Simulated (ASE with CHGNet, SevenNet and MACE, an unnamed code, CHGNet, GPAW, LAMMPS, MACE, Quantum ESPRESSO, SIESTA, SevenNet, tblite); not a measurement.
# Running glassy 43SiO2-29B2O3-14K2O-14Al2O3 (mol %) (81 atoms) with machine-learned potentials

How do the settings of machine-learned potentials change the result for glassy 43SiO2-29B2O3-14K2O-14Al2O3 (mol %) (81 atoms)? A plane-wave run serves as the yardstick.

Method: the method is named at each step, in ASE with CHGNet, SevenNet and MACE.

**1. The starting structure**

The cell holds 81 atoms: 9 Si, 12 B, 6 K, 6 Al and 48 O. Cell: a = 10.280 Å, b = 10.280 Å, c = 10.280 Å, α = 90.0°, β = 90.0°, γ = 90.0°. 81 atoms (9 Si, 12 B, 6 K, 6 Al, 48 O) placed at random at 2.31 g/cm³, melted at 3000 K for 20 ps at fixed volume with the Buckingham and Coulomb pair potential of Guillot and Sator (Geochim. Cosmochim. Acta 71, 1249 (2007)) with the boron terms of Wang et al. (J. Non-Cryst. Solids 498, 294 (2018)). Quenched from 3000 K to 300 K at 10 K/ps and fixed volume, held 10 ps at zero pressure.

The yardstick, on the same geometry:

| Quantity | Value |
| --- | --- |
| method | Kohn-Sham DFT, PBE, PAW, plane waves (unnamed code); cutoff 420 eV, Γ point, fermi-dirac smearing of 0.05 eV; PAW set soft_2 |
| r.m.s. force component | 1.079 eV/Å |
| longest force | 4.284 eV/Å |
| pressure | 0.6562 GPa |
| gap (highest filled to lowest empty level) | 2.842 eV |
| SCF cycles | 9 |
| time | 13 s on 4 threads of Arm Neoverse V1, shared host |
| CPU time | 49 s |

**2. CHGNet r2SCAN potential**

Method: machine-learned interatomic potential CHGNet r2SCAN, trained on r2SCAN plane-wave data.

run.py reads:

```python
import numpy as np
from ase.io import read
import mlip  # loads the published weights by name

atoms = read("structure.xyz")
atoms.calc = mlip.calc("chgnet-r2scan")
energy = atoms.get_potential_energy()
forces = atoms.get_forces()
print(f"energy {energy:.6f} eV")
print("forces (eV/A)")
for i, (a, f) in enumerate(zip(atoms, forces)):
    print(f"{i:4d} {a.symbol:2s} {f[0]:10.5f} {f[1]:10.5f} {f[2]:10.5f}")
stress = -atoms.get_stress(voigt=False) * 160.21766
print("stress (GPa, compression positive)")
for row in stress:
    print(" ".join(f"{x:10.4f}" for x in row))
```

structure.xyz reads:

```xyz
81
Lattice="10.27958 0.00000 0.00000 0.00000 10.27958 0.00000 0.00000 0.00000 10.27958" Properties=species:S:1:pos:R:3 pbc="T T T"
Si 8.88197 0.45066 7.38207
Si 8.62375 4.56557 3.87664
Si 5.33582 1.21176 5.56763
Si 4.89195 1.65974 8.51930
Si 10.19477 0.15861 10.18377
Si 7.24803 7.08685 0.04389
Si 2.84971 3.86122 9.22603
Si 5.69221 1.98427 1.18380
Si 6.40613 8.60236 2.58367
B 2.92547 6.71133 5.90952
B 3.81876 9.15880 5.96329
B 10.02259 7.56505 9.75419
B 3.96113 10.23322 1.94356
B 2.69058 2.48786 5.16199
B 7.31927 7.01386 4.55704
B 1.61698 2.04512 0.73016
B 8.01232 2.06044 5.02507
B 0.25668 9.11316 5.55128
B 9.99597 6.78535 6.64863
B 3.47768 9.57420 9.48816
B 6.78432 4.56393 1.49445
K 0.56383 7.07893 2.54378
K 3.51706 6.73271 1.91673
K 7.51006 4.13537 8.02774
K 3.69530 4.34970 2.88137
K 5.21072 4.99392 5.85247
K 9.37210 3.95805 9.90715
Al 7.46616 7.94838 7.49978
Al 1.82791 0.18863 4.13373
Al 2.38599 6.75985 8.74093
Al 1.37633 4.69314 6.71133
Al 8.31032 0.58594 2.60289
Al 0.26223 2.43194 3.44448
O 5.02281 9.41599 2.54605
O 8.89728 7.09260 0.07751
O 3.99732 3.02014 8.44868
O 7.77928 4.38517 2.47594
O 5.79614 1.73889 9.86079
O 0.83542 6.72377 9.53195
O 7.12354 7.34630 5.89853
O 5.79676 3.59765 1.35999
O 3.96052 1.90707 4.99022
O 4.39627 1.35505 1.80427
O 3.23149 5.35607 9.55723
O 1.62993 1.93780 4.46031
O 9.32471 0.33563 1.21566
O 7.72778 9.62343 7.59990
O 9.35987 0.95857 8.90890
O 2.54502 3.66549 5.85535
O 10.14728 4.12663 3.61389
O 6.37365 7.20691 3.53381
O 7.92545 3.53988 4.88845
O 3.85988 7.77167 6.08695
O 0.88178 2.29882 1.85865
O 8.49453 1.73776 6.34713
O 2.60947 9.70135 5.53802
[... 21 atom lines left out ...]
O 3.90655 0.36842 8.67597
O 5.61923 1.77796 7.09055
O 6.73292 8.20074 1.08234
O 0.31342 7.74751 5.80837
```

Started as:

```
$ OMP_NUM_THREADS=1 python run.py > output.txt
```

What it wrote:

```text
CHGNet vr2scan initialized with 412,525 parameters
CHGNet will run on cpu
energy -753.027893 eV
forces (eV/A)
   0 Si    0.02198   -0.12052   -0.33721
   1 Si   -0.59413   -0.07769   -0.02060
   2 Si   -0.22974   -0.65600    0.68182
   3 Si   -1.34841   -0.49412    0.84915
   4 Si   -1.44273    0.64625   -1.23417
   5 Si    0.20935    0.97392   -0.88208
   6 Si   -0.73870   -0.86219   -0.94110
   7 Si    2.05348   -1.43016   -0.01825
   8 Si   -0.55223    0.73537    1.29438
   9 B     0.49506    1.06580   -2.44687
  10 B    -1.29005    0.12886   -1.58710
  11 B     1.81842    0.66480   -1.06505
  12 B    -0.54589   -0.17146   -0.16965
  13 B     1.21445    1.12714    1.08577
  14 B    -0.03363   -0.42791    1.55469
  15 B     0.04044    0.53352    0.15808
  16 B    -0.36101    0.36934   -0.02517
  17 B    -1.12824    0.24364    1.05735
  18 B    -0.93137    1.24496    0.08578
  19 B     0.36516   -0.55060    0.76606
  20 B     1.12244   -0.60301    0.98088
  21 K    -0.55919    0.33956    0.55005
  22 K     0.42892    2.04295   -0.66662
  23 K    -0.58290   -0.20838   -1.15546
[...]
73 O     0.09327   -0.01408   -0.14925
  74 O     0.03132   -0.81877   -0.28903
  75 O     0.63829   -0.23408   -0.36592
  76 O    -0.63105   -0.00785    0.22479
  77 O     0.08054   -0.34636   -0.28403
  78 O     0.44186   -0.01260   -0.03121
  79 O     0.10697   -1.13033   -1.59988
  80 O     0.19667   -0.32659   -0.41599
stress (GPa, compression positive)
   -1.0148    -0.1336     0.2396
   -0.1336    -2.6797     0.1266
    0.2396     0.1266    -3.3741
```

Banners, paths, timers and routine set-up lines are dropped from the logs unmarked, and long logs keep their key lines alone; longer cuts are marked.

Against the reference:

* r.m.s. force component: 0.7755 eV/Å
* r.m.s. difference of force components: 353.7 meV/Å
* longest difference of force vectors: 1596 meV/Å
* force difference over r.m.s. force: 32.78 %
* slope of forces against the reference's: 0.7046
* correlation of force components: 0.9803
* pressure: -2.356 GPa
* pressure difference: -3.012 GPa

Length of the force difference by element (eV/Å):

| element | atoms | mean | most |
| --- | --- | --- | --- |
| Al | 6 | 0.77 | 1.6 |
| B | 12 | 0.70 | 1.4 |
| K | 6 | 0.31 | 0.49 |
| O | 48 | 0.48 | 0.99 |
| Si | 9 | 0.68 | 1.1 |

The surroundings of O40, picked at random, nearest first, numbered as they follow in the input and with coordinates relative to it.

| atom | x | y | z | distance (Å) | bonds | Fx | Fy | Fz (eV/Å) |
| --- | --- | --- | --- | --- | --- | --- | --- | --- |
| O40 | 0.00 | 0.00 | 0.00 | 0.00 | 3 | -0.42 | -0.43 | -1.78 |
| B15 | 0.20 | -0.33 | -1.34 | 1.40 | 3 | -0.03 | -0.43 | 1.55 |
| Al28 | 0.34 | 0.60 | 1.60 | 1.74 | 4 | 1.43 | 0.21 | -1.15 |
| O63 | 1.28 | -1.23 | -1.57 | 2.37 | 3 | -0.36 | 0.42 | -0.40 |
| O51 | -0.75 | -0.14 | -2.36 | 2.48 | 4 | 0.01 | 0.01 | 0.19 |
| O75 | 2.04 | -0.08 | 1.75 | 2.69 | 2 | 0.03 | -0.82 | -0.29 |
| O47 | 0.60 | 2.28 | 1.70 | 2.91 | 2 | -0.20 | 0.89 | -0.03 |
| O64 | -0.49 | -0.10 | 2.91 | 2.95 | 3 | 0.18 | -0.60 | 1.65 |
| B19 | 2.87 | -0.56 | 0.75 | 3.02 | 3 | -0.93 | 1.24 | 0.09 |
| K26 | -1.91 | -2.35 | -0.05 | 3.03 | 10 | -0.10 | 0.15 | 0.00 |

Atoms are counted from 1 here, from 0 in the log.

Forces lie 33 % from the reference's.

**3. SevenNet 0 potential**

Method: machine-learned interatomic potential SevenNet 0, trained on PBE(+U) plane-wave data.

run.py, as its differences from that of step 2:

```diff
@@ -5,3 +5,3 @@
 atoms = read("structure.xyz")
-atoms.calc = mlip.calc("chgnet-r2scan")
+atoms.calc = mlip.calc("7net-0")
 energy = atoms.get_potential_energy()
```

structure.xyz is that of step 2.

What it wrote:

```text
energy -595.578430 eV
forces (eV/A)
   0 Si    0.00077   -0.29301   -0.64203
   1 Si   -0.63106    0.17823   -0.27141
   2 Si   -0.35332   -1.08107    0.77498
   3 Si   -1.82252   -0.89819    1.28990
   4 Si   -1.94551    0.58431   -1.42118
   5 Si    0.41997    1.16047   -0.95223
   6 Si   -1.09728   -1.11938   -1.05149
   7 Si    2.73527   -1.62661    0.28902
   8 Si   -0.66264    1.05013    1.74751
   9 B     0.73759    2.14388   -3.09276
  10 B    -2.00276    0.15304   -2.52870
  11 B     2.35282    0.89743   -1.48357
  12 B    -0.95065   -0.21281   -0.10378
  13 B     1.26583    1.32916    1.27279
  14 B    -0.03141   -0.53456    2.01398
  15 B     0.20287    0.74026   -0.04476
  16 B    -0.51839    0.57586   -0.03281
  17 B    -1.45469    0.37724    1.33263
  18 B    -1.24646    2.06498    0.13297
  19 B     0.65038   -1.06171    0.79738
  20 B     1.63472   -0.72683    1.14452
  21 K    -0.74707    0.49904    0.74638
  22 K     0.51593    2.34773   -0.72244
  23 K    -0.52111   -0.19893   -1.18790
[...]
73 O     0.17519   -0.23898   -0.44262
  74 O     0.07790   -1.11806   -0.24544
  75 O     1.19573   -0.39930   -0.42732
  76 O    -0.72905    0.09470    0.04733
  77 O    -0.14027   -0.59190   -0.52213
  78 O     0.81255    0.39711    0.03185
  79 O    -0.08407   -1.21277   -2.09318
  80 O     0.22226   -0.66777   -0.56300
stress (GPa, compression positive)
    2.3481    -0.1099     0.1664
   -0.1099     0.1043     0.3526
    0.1664     0.3526    -0.7631
```

Compared with the plane-wave run:

```
r.m.s. force component                  : 1.026 eV/Å
r.m.s. difference of force components   : 123 meV/Å
longest difference of force vectors     : 563.1 meV/Å
force difference over r.m.s. force      : 11.4 %
slope of forces against the reference's : 0.9452
correlation of force components         : 0.9945
pressure                                : 0.5631 GPa
pressure difference                     : -0.0931 GPa
```

Against the first run (33 %), the force difference from the reference is 11 %.

**4. MACE MP-0b3 medium potential**

Method: machine-learned interatomic potential MACE MP-0b3 medium, trained on PBE(+U) plane-wave data.

run.py, as its differences from that of step 3:

```diff
@@ -5,3 +5,3 @@
 atoms = read("structure.xyz")
-atoms.calc = mlip.calc("7net-0")
+atoms.calc = mlip.calc("mace-mp-0b3-medium")
 energy = atoms.get_potential_energy()
```

structure.xyz is that of step 3.

What it wrote:

```text
energy -594.513381 eV
forces (eV/A)
   0 Si   -0.02104   -0.05309   -0.58843
   1 Si   -0.65483   -0.08639   -0.15884
   2 Si   -0.24914   -0.97681    0.88557
   3 Si   -1.89299   -0.91728    1.30548
   4 Si   -1.93551    0.76581   -1.36992
   5 Si    0.34254    1.38500   -1.06559
   6 Si   -1.10748   -1.12647   -1.17530
   7 Si    2.59229   -1.91911    0.10724
   8 Si   -0.69732    1.05585    1.72251
   9 B     0.57893    1.90557   -3.05367
  10 B    -1.81868   -0.05520   -2.52441
  11 B     2.38779    0.92825   -1.64760
  12 B    -0.81954   -0.08403   -0.29209
  13 B     1.27744    1.18616    1.16798
  14 B    -0.04633   -0.58997    2.00097
  15 B     0.19096    0.72782    0.03721
  16 B    -0.47733    0.58830   -0.10535
  17 B    -1.39997    0.21043    1.38667
  18 B    -1.34319    1.89143    0.01979
  19 B     0.78233   -0.96317    0.96440
  20 B     1.70546   -0.81957    1.21788
  21 K    -0.70805    0.49480    0.72751
  22 K     0.54874    2.35090   -0.83258
  23 K    -0.66906   -0.22056   -1.25686
[...]
73 O     0.19210   -0.33538   -0.49377
  74 O     0.03691   -1.02456   -0.14297
  75 O     1.18614   -0.45142   -0.46841
  76 O    -0.66045    0.16741    0.11646
  77 O    -0.13988   -0.44490   -0.63260
  78 O     0.82856    0.35155   -0.14535
  79 O    -0.05571   -1.24823   -2.02553
  80 O     0.34940   -0.41834   -0.59553
stress (GPa, compression positive)
    2.2771    -0.0217     0.0872
   -0.0217     0.3380     0.1990
    0.0872     0.1990    -0.6655
```

Numbers from this run, and their distance from the reference:

```
r.m.s. force component                  : 1.026 eV/Å
r.m.s. difference of force components   : 126.1 meV/Å
longest difference of force vectors     : 600 meV/Å
force difference over r.m.s. force      : 11.69 %
slope of forces against the reference's : 0.9448
correlation of force components         : 0.9941
pressure                                : 0.6499 GPa
pressure difference                     : -0.0063 GPa
```

Against the first run (33 %), the force difference from the reference is 12 %.

**5. Side by side**

Differences are against the plane-wave reference, forces as r.m.s. over components; share is that over the reference's r.m.s. force, slope the least-squares factor from reference forces to these. Total energies of different programs have different zeros and aren't compared.

| run | Δ force, r.m.s. (meV/Å) | share (%) | slope | Δ pressure (GPa) | cores | CPU time | memory (GiB) |
| --- | --- | --- | --- | --- | --- | --- | --- |
| reference | - | - | - | - | 4 | 49 s | 1.3 |
| CHGNet r2SCAN potential | 354 | 32.8 | 0.705 | -3.01 | - | - | - |
| SevenNet 0 potential | 123 | 11.4 | 0.945 | -0.0931 | - | - | - |
| MACE MP-0b3 medium potential | 126 | 11.7 | 0.945 | -0.0063 | - | - | - |

CPU time is summed over cores on a shared host, where runs went side by side, so it is rough. Memory under MPI is the largest rank's times the ranks.

**6. Outcome**

| Quantity | Value |
| --- | --- |
| nearest in forces | SevenNet 0 potential, 11 % |

What this shows: Machine-learned potentials differ by 11 % (SevenNet 0 potential) to 33 % (CHGNet r2SCAN potential); they were trained on other programs' data, some at another functional. Machine-learned potentials mimic data converged in k, so the reference's own k-point error enters their differences. The quench rate of 10 K/ps is many orders above laboratory rates, so the cell is likely richer in defects and strain than a real sample. The network of bonds at the start is that of the classical potential that made the cell, and needn't be the one that DFT or experiment would give. The reference's stress is far from hydrostatic: its diagonal is 2.4, 0.3, -0.7 GPa, compression counted positive. The electronic-structure runs sample only Γ, in a cell whose shortest periodic width is 10 Å.

[Also dropped from logs without a mark: logging warnings of Python, and SIESTA's first energy breakdown and zero terms.]

[Logs are printed without paths, hosts, clocks, repeated set-up lines and the standing remarks that a program may print on its own settings, such as how far it seeks lower states.]

[Hosts, paths, dates, database ids (printed as entryN), source tags and the programs' standing remarks are cut or masked in the printed files.]

[This study's Quantum ESPRESSO runs used version 7.5.]
